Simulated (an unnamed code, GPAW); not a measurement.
# SbAs (model structure): what the settings do to the optical spectrum

Aim: to see which settings the spectrum of SbAs (model structure) depends on. The structure is a model built here, which may or may not match a known phase. The cell is first relaxed with the unnamed code.

Calculated with GPAW 26.7.0; DFT, RPBE, plane-wave PAW (GPAW data sets), scalar-relativistic, RPA, optical limit.

**1. The starting structure**

The cell holds 2 atoms: 1 Sb and 1 As. Cell: a = 4.048 Å, b = 4.048 Å, c = 26.632 Å, α = 90.0°, β = 90.0°, γ = 60.0°. All Bi replaced by As in a single layer of BiSb. Vacuum lies along c. The height across the vacuum is the one that the program set for its solve, not the one typed.

**2. Relaxation**

The structure was built or cut out here, so it is relaxed before any spectrum is computed.

This step: DFT, RPBE, plane-wave PAW, default files, scalar-relativistic, relaxation (unnamed code).

File input.yaml:

```yaml
crystal:
  lattice:
    - [4.0476692196, 0.0, 0.0]
    - [2.0238346098, 3.5053843703, 0.0]
    - [0.0, 0.0, 17.55749934]
  atoms:
    - { symbol: Sb, position: [0.0, 0.0, 0.54032064] }
    - { symbol: As, position: [0.3333333333, 0.3333333333, 0.45967936] }
  periodic: [true, true, false]
kpoints:
  mp_grid: { grid: [6, 6, 1] }
scf:
  occupations: { method: fermi_dirac, width: 0.05 }
hamiltonian:
  xc: rpbe
output:
  forces: true
  stress: true
relax:
  f_tol: 0.02
  max_steps: 50
  cell: {}
```

Started as:

```sh
$ dft run input.yaml --threads 1 --pin off --max-ram 4096MiB --backend cpu --events-out ev --progress --plain --runs-dir out
```

Numbers of over 12 decimals in the logs are rounded to 6 here.

What it wrote:

```text
[...]
--- Relaxed structure (6 steps of the walk, 5 accepted, 1 SCFs on fresh bases) ---
  F+E_penalty+E_count = -11355.24431294 eV   max|allowed force component| = 4.860e-4 eV/Å   (the final SCF, on the basis selected at the relaxed cell)
  cell:  # Å, volume = 354.4629 Å³
    - [3.920311, 0, 0]
    - [1.960155, 3.395089, 0]
    - [0, 0, 26.631718]
  atoms:
    - { symbol: Sb, position: [-3.0068540248110534e-17, -9.251858536388857e-18, 0.357837] }
    - { symbol: As, position: [0.333333, 0.333333, 0.301433] }
[key lines of the parts left out:]
SCF converged after 8 iterations
Free energy (F): -11355.244313 eV
Fermi energy:    -4.374051 eV
P = ½ c Tr σ = 0.0011 N/m
```

Elapsed: 29 s, on 1 thread of Arm Neoverse V1, shared host; peak memory 0.47 GiB.

With the open boundary the program solves in a cell lengthened to 26.6 Å along the normal; volumes below are of that cell.

The steps of the relaxation:

```
step  energy less that of the first step (eV)  largest force component (eV/Å)  volume (Å³)
   1                                   0.0000                          0.4471       377.87
   2                                   0.0822                          1.4996       358.87
   3                                  -0.0374                          0.1439       366.37
   4                                  -0.0456                          0.1553       359.65
   5                                  -0.0490                          0.0223       354.15
   6                                  -0.0490                          0.0006       354.46
  7*                                  -0.0484                          0.0005       354.46
```

Relaxation steps marked * repeat the geometry before them on a plane-wave basis chosen anew for their cell, so energy and pressure can jump there. Relaxation step 2 was tried and not accepted.

The run keeps the 6 symmetry operations that it works with, so distortions that break them were not tested.

```
cell as run  before  after  change
      a (Å)   4.048  3.920  -3.1 %
      b (Å)   4.048  3.920  -3.1 %
```

The atoms that moved most (Å, along periodic axes as changes of fractional coordinates times the final cell, across vacuum about the mean position):

```
atom     dx     dy      dz  length
 Sb1  0.000  0.000   0.043   0.043
 As2  0.000  0.000  -0.043   0.043
```

Final coordinates:

```xyz
2
Lattice="3.9203 0.0000 0.0000 1.9602 3.3951 0.0000 0.0000 0.0000 26.6317" Properties=species:S:1:pos:R:3
Sb    0.0000    0.0000    9.5298
As    1.9602    1.1317    8.0277
```

The relaxation ends with a largest force component of 4.9e-4 eV/Å.

**3. Ground state**

First the ground state: is it a metal or has it a gap?

This step: DFT, RPBE, plane-wave PAW (GPAW data sets), scalar-relativistic, ground state (GPAW 26.7.0).

The cell differs from the one that the last finished run ended in (c 26.632 → 17.557 Å).

File gs.py:

```python
from ase import Atoms
from ase.dft.bandgap import bandgap
from gpaw import GPAW, PW, FermiDirac

atoms = Atoms(['Sb', 'As'],
              cell=[[3.920310834926, -0.000000000029, 0.000000000000],
                    [1.960155417488, 3.395088773763, 0.000000000000],
                    [0.000000000000, 0.000000000000, 17.557499340000]],
              scaled_positions=[[1.000000000000, 1.000000000000, 0.542777169800],
                                [0.333333333333, 0.333333333333, 0.457222830200]],
              pbc=[True, True, False])
atoms.calc = GPAW(mode=PW(450), xc='RPBE', kpts={'size': (7, 7, 1), 'gamma': True},
                  occupations=FermiDirac(0.05), maxiter=150, txt='gs.txt')
print('energy (eV)', atoms.get_potential_energy())
print('Fermi level (eV)', atoms.calc.get_fermi_level())
print('valence electrons', atoms.calc.get_number_of_electrons())
print('gap (eV)', bandgap(atoms.calc, output=None)[0])
print('direct gap (eV)', bandgap(atoms.calc, direct=True, output=None)[0])
atoms.calc.write('gs.gpw')
```

Started as:

```sh
$ OMP_NUM_THREADS=1 python gs.py
```

What it wrote:

```text
__  _  _
 | _ |_)|_||  |
 |__||  | ||/\| - 26.7.0

Versions:
  Python: 3.12.14
  ASE:    3.29.0
  Numpy:  2.5.5
  Scipy:  1.18.1
  Libxc:  7.0.0

Input parameters:
  mode=PW(ecut=450.000000),
  kpts=MonkhorstPack(size=(7, 7, 1), gamma=True),
  maxiter=150,
  occupations=Occupations(name='fermi-dirac', width=0.05, fixmagmom=False),
  xc=XC(name='RPBE')

Diagonalizing LCAO Hamiltonian
Converting LCAO to pw mode

[...]
|         11 |         0.590 |     0.000 |
|         12 |         0.590 |     0.000 |

Gap: 1.664 eV
Transition (v -> c):
  (s=0, k=0, n=9, [0.00, 0.00, 0.00]) -> (s=0, k=3, n=10, [0.29, 0.29, 0.00])
Direct/indirect transitions are different
Direct gap: 1.694 eV
Transition at: (s=0, k=0, n=9, [0.00, 0.00, 0.00])
vacuum-level: 2.490  # V

--- standard output ---
energy (eV) -8.390497
Fermi level (eV) -1.906172
valence electrons 20.0
gap (eV) 1.664083
direct gap (eV) 1.693686
[key lines of the parts left out:]
Converged in 11 steps
Free energy:      -8.390497
dipole moment: (-8.499234, 11.409313, 0.034211)  # |e|*Ang
```

Read-outs, printed or worked out from the files:

| Property | Result |
| --- | --- |
| energy | -8.390 eV |
| Fermi energy | -1.906 eV |
| gap on the k-mesh | 1.664 eV |
| direct gap on the mesh | 1.694 eV |
| electrons | 20 |

There is a gap, 1.66 eV on this mesh (points off the mesh can give less), so no carriers' term is needed.

**4. Bands for the response**

At the fixed density, many empty bands are solved on the mesh of the response, since the spectrum sums over them.

This step: DFT, RPBE, plane-wave PAW (GPAW data sets), scalar-relativistic, bands at fixed density (GPAW 26.7.0).

File nscf.py:

```python
from ase.dft.bandgap import bandgap
from gpaw import GPAW, FermiDirac

calc = GPAW('gs.gpw').fixed_density(kpts={'size': (19, 19, 1), 'gamma': True}, nbands=51, convergence={'bands': 45},
                                    occupations=FermiDirac(0.001), txt='nscf.txt')
print('gap (eV)', bandgap(calc, output=None)[0])
print('direct gap (eV)', bandgap(calc, direct=True, output=None)[0])
print('top band over the Fermi level (eV)', min(calc.get_eigenvalues(kpt=k)[44] for k in range(len(calc.get_ibz_k_points()))) - calc.get_fermi_level())
calc.write('full.gpw', mode='all')
```

Started as:

```sh
$ OMP_NUM_THREADS=1 python nscf.py
```

What it wrote:

```text
Diagonalizing LCAO Hamiltonian
Converting LCAO to pw mode
convergence criteria:
- Maximum integral of absolute [eigenst]ate change: 4e-08 eV^2 / valence electron
maximum number of iterations: 150

SCF iterations
|iter     |      energy | eigst |  dens |
|iter:   1||             | +3.63 |       |
|iter:   2||             | +2.33 |       |
|iter:   3||             | +1.55 |       |
[...]
|iter:  15||             | -6.49 |       |
|iter:  16||             | -7.01 |       |
|iter:  17||             | -7.44c|       |
SCF steps: 17
  __  _  _
 | _ |_)|_||  |
 |__||  | ||/\| - 26.7.0

Versions:
  Python: 3.12.14
  ASE:    3.29.0
  Numpy:  2.5.5
  Scipy:  1.18.1
  Libxc:  7.0.0

Input parameters:
  mode=PW(ecut=450.000000),
  convergence={'bands': 45},
  gpts=array([20, 20, 90]),
  kpts=MonkhorstPack(size=(19, 19, 1), gamma=True),
  maxiter=150,
  nbands=51,
  occupations=Occupations(name='fermi-dirac', width=0.001, fixmagmom=False),
  parallel={},
  xc=XC(name='RPBE')

--- standard output ---
gap (eV) 1.646118
direct gap (eV) 1.693686
top band over the Fermi level (eV) 16.638324
```

Read-outs, printed or worked out from the files:

- gap on the k-mesh: 1.646 eV

**5. Dielectric function, RPA**

Local fields let the induced charge screen the field inside the cell, which as a rule lowers ε, most along directions where the density is uneven.

This step: DFT, RPBE, plane-wave PAW (GPAW data sets), scalar-relativistic, RPA, optical limit (GPAW 26.7.0).

File df.py:

```python
from gpaw.response.df import DielectricFunction

df = DielectricFunction('full.gpw', frequencies={'type': 'nonlinear', 'domega0': 0.03, 'omega2': 8},
                        ecut=50,
                        eta=0.1,
                        nbands=45,
                        truncation='2D',
                        txt='df.txt')
for direction in ['x', 'z']:
    df.get_polarizability(xc='RPA', direction=direction, filename=f'df_{direction}.csv')
```

Started as:

```sh
$ OMP_NUM_THREADS=1 python df.py
```

What it wrote:

```text
Using integrator: PointIntegrator
NonLinearFrequencyDescriptor(from 0.000 to 47.611 eV, 459 points)
Nonperiodic BCs:  [False False  True]
Using integrator: PointIntegrator
NonLinearFrequencyDescriptor(from 0.000 to 47.611 eV, 459 points)
Nonperiodic BCs:  [False False  True]

Calculating chi0 body with:
    Ground state adapter containing:
    Number of spins: 1
    Number of kpoints: 361
    Number of irreducible kpoints: 40
    Number of completely occupied states: 10
    Number of partially occupied states: 10

    Linear response parametrization:
    q_c: [0.0, 0.0, 0.0]
[...]
Calculating chi0 optical extensions with:
    Ground state adapter containing:
    Number of spins: 1
    Number of kpoints: 361
    Number of irreducible kpoints: 40
    Number of completely occupied states: 10
    Number of partially occupied states: 10

    Linear response parametrization:
    Number of frequency points: 459
    Planewave cutoff: 50.0
    Number of bands: 45
    Number of planewaves: 177
    Broadening (eta): 0.1
Integrating chi0 head and wings.

Symmetries of q_c:
    Direct symmetries (Uq -> q): 6
    Indirect symmetries (TUq -> q): 6
In total 12 allowed symmetries.

40 groups of equivalent kpoints. 88.919668% reduction.

Integral kind: spectral function wings
```

This step gave:

- static polarisability along x: 4.465 Å
- strongest absorbance peak: 3.513 eV
- peak absorbance: 15.16 %

The absorbance of the free sheet, E ∥ x has structure finer than the step of the table below, so its rows give means over 0.5 eV, whole bins alone (the curve runs from 0 to 16.5 eV). Peaks (eV: height): 2.66: 12.8, 3.02: 14.9, 3.51: 15.2, 4.29: 12.3.

Values under the direct gap are tails of Lorentzian lines. Absorbance of the free sheet, E ∥ x against photon energy; means over each step:

| photon energy (eV) | absorbance of the free sheet, E ∥ x (%) |
| --- | --- |
| 0.5 | 0.0188 |
| 1.0 | 0.0987 |
| 1.5 | 0.806 |
| 2.0 | 3.54 |
| 2.5 | 8.52 |
| 3.0 | 12.7 |
| 3.5 | 14.5 |
| 4.0 | 11.0 |
| 4.5 | 10.7 |
| 5.0 | 10.6 |
| 5.5 | 8.95 |
| 6.0 | 5.14 |
| 6.5 | 4.69 |
| 7.0 | 4.63 |
| 7.5 | 4.24 |
| 8.0 | 3.63 |
| 8.5 | 2.83 |
| 9.0 | 2.67 |
| 9.5 | 3.32 |
| 10.0 | 2.92 |
| 10.5 | 2.63 |
| 11.0 | 2.48 |
| 11.5 | 2.17 |
| 12.0 | 1.85 |
| 12.5 | 1.64 |
| 13.0 | 1.45 |
| 13.5 | 1.38 |
| 14.0 | 1.34 |
| 14.5 | 1.39 |
| 15.0 | 1.55 |
| 15.5 | 1.72 |
| 16.0 | 2.26 |

**6. Broadening, 0.3 eV**

Only the lines' width or shape changes, not the transitions.

df.py: that of step 5 with these lines changed.

```diff
@@ -4,3 +4,3 @@
                         ecut=50,
-                        eta=0.1,
+                        eta=0.3,
                         nbands=45,
@@ -8,3 +8,3 @@
                         txt='df.txt')
-for direction in ['x', 'z']:
+for direction in ['x']:
     df.get_polarizability(xc='RPA', direction=direction, filename=f'df_{direction}.csv')
```

Started as:

```sh
$ OMP_NUM_THREADS=1 python df.py
```

What it wrote:

```text
Using integrator: PointIntegrator
NonLinearFrequencyDescriptor(from 0.000 to 47.611 eV, 459 points)
Nonperiodic BCs:  [False False  True]
Using integrator: PointIntegrator
NonLinearFrequencyDescriptor(from 0.000 to 47.611 eV, 459 points)
Nonperiodic BCs:  [False False  True]

Calculating chi0 body with:
    Ground state adapter containing:
    Number of spins: 1
    Number of kpoints: 361
    Number of irreducible kpoints: 40
    Number of completely occupied states: 10
    Number of partially occupied states: 10

    Linear response parametrization:
    q_c: [0.0, 0.0, 0.0]
[...]
Calculating chi0 optical extensions with:
    Ground state adapter containing:
    Number of spins: 1
    Number of kpoints: 361
    Number of irreducible kpoints: 40
    Number of completely occupied states: 10
    Number of partially occupied states: 10

    Linear response parametrization:
    Number of frequency points: 459
    Planewave cutoff: 50.0
    Number of bands: 45
    Number of planewaves: 177
    Broadening (eta): 0.3
Integrating chi0 head and wings.

Symmetries of q_c:
    Direct symmetries (Uq -> q): 6
    Indirect symmetries (TUq -> q): 6
In total 12 allowed symmetries.

40 groups of equivalent kpoints. 88.919668% reduction.

Integral kind: spectral function wings
```

Numbers from this step:

```
static polarisability along x : 4.427 Å
strongest absorbance peak     : 3.551 eV
peak absorbance               : 12.74 %
```

The absorbance of the free sheet has structure finer than the step of the table below, so its rows give means over 0.5 eV, whole bins alone (the curve runs from 0 to 16.5 eV). Peaks (eV: height): base run 2.66: 12.8, 3.02: 14.9, 3.51: 15.2, 4.29: 12.3; broadening, 0.3 eV 3.55: 12.7.

The runs together. Table of absorbance of the free sheet by photon energy; means over each step:

| photon energy (eV) | base run (%) | broadening, 0.3 eV (%) |
| --- | --- | --- |
| 0.5 | 0.0188 | 0.0546 |
| 1.0 | 0.0987 | 0.274 |
| 1.5 | 0.806 | 1.13 |
| 2.0 | 3.54 | 3.52 |
| 2.5 | 8.52 | 7.56 |
| 3.0 | 12.7 | 11.2 |
| 3.5 | 14.5 | 12.5 |
| 4.0 | 11.0 | 11.1 |
| 4.5 | 10.7 | 10.4 |
| 5.0 | 10.6 | 9.96 |
| 5.5 | 8.95 | 8.53 |
| 6.0 | 5.14 | 6.11 |
| 6.5 | 4.69 | 5.16 |
| 7.0 | 4.63 | 4.78 |
| 7.5 | 4.24 | 4.39 |
| 8.0 | 3.63 | 3.83 |
| 8.5 | 2.83 | 3.22 |
| 9.0 | 2.67 | 3.03 |
| 9.5 | 3.32 | 3.23 |
| 10.0 | 2.92 | 3.01 |
| 10.5 | 2.63 | 2.77 |
| 11.0 | 2.48 | 2.56 |
| 11.5 | 2.17 | 2.28 |
| 12.0 | 1.85 | 1.99 |
| 12.5 | 1.64 | 1.79 |
| 13.0 | 1.45 | 1.62 |
| 13.5 | 1.38 | 1.52 |
| 14.0 | 1.34 | 1.49 |
| 14.5 | 1.39 | 1.51 |
| 15.0 | 1.55 | 1.62 |
| 15.5 | 1.72 | 1.81 |
| 16.0 | 2.26 | 2.01 |

The static polarisability goes from 4.46 to 4.43 Å and the strongest peak goes from 3.51 to 3.55 eV.

**7. Local-field cutoff, 130 eV**

Local fields come from the short-wavelength part of the response; the cutoff sets how many plane waves describe it.

File df.py:

```python
from gpaw.response.df import DielectricFunction

df = DielectricFunction('full.gpw', frequencies={'type': 'nonlinear', 'domega0': 0.03, 'omega2': 8},
                        ecut=130,
                        eta=0.1,
                        nbands=45,
                        truncation='2D',
                        txt='df.txt')
for direction in ['z']:
    df.get_polarizability(xc='RPA', direction=direction, filename=f'df_{direction}.csv')
```

Started as:

```sh
$ OMP_NUM_THREADS=1 python df.py
```

What it wrote:

```text
Using integrator: PointIntegrator
NonLinearFrequencyDescriptor(from 0.000 to 47.611 eV, 459 points)
Nonperiodic BCs:  [False False  True]
Using integrator: PointIntegrator
NonLinearFrequencyDescriptor(from 0.000 to 47.611 eV, 459 points)
Nonperiodic BCs:  [False False  True]

Calculating chi0 body with:
    Ground state adapter containing:
    Number of spins: 1
    Number of kpoints: 361
    Number of irreducible kpoints: 40
    Number of completely occupied states: 10
    Number of partially occupied states: 10

    Linear response parametrization:
    q_c: [0.0, 0.0, 0.0]
[...]
Calculating chi0 optical extensions with:
    Ground state adapter containing:
    Number of spins: 1
    Number of kpoints: 361
    Number of irreducible kpoints: 40
    Number of completely occupied states: 10
    Number of partially occupied states: 10

    Linear response parametrization:
    Number of frequency points: 459
    Planewave cutoff: 130.0
    Number of bands: 45
    Number of planewaves: 801
    Broadening (eta): 0.1
Integrating chi0 head and wings.

Symmetries of q_c:
    Direct symmetries (Uq -> q): 6
    Indirect symmetries (TUq -> q): 6
In total 12 allowed symmetries.

40 groups of equivalent kpoints. 88.919668% reduction.

Integral kind: spectral function wings
```

(Continued in part 2 of 2.)

[Machine, clock and banner lines and Python warnings are left out of the logs.]

[Logs are printed without paths, hosts, clocks, repeated set-up lines and the standing remarks that a program may print on its own settings, such as how far it seeks lower states.]

[Hosts, paths, dates, database ids (printed as entryN), source tags and the programs' standing remarks are cut or masked in the printed files.]
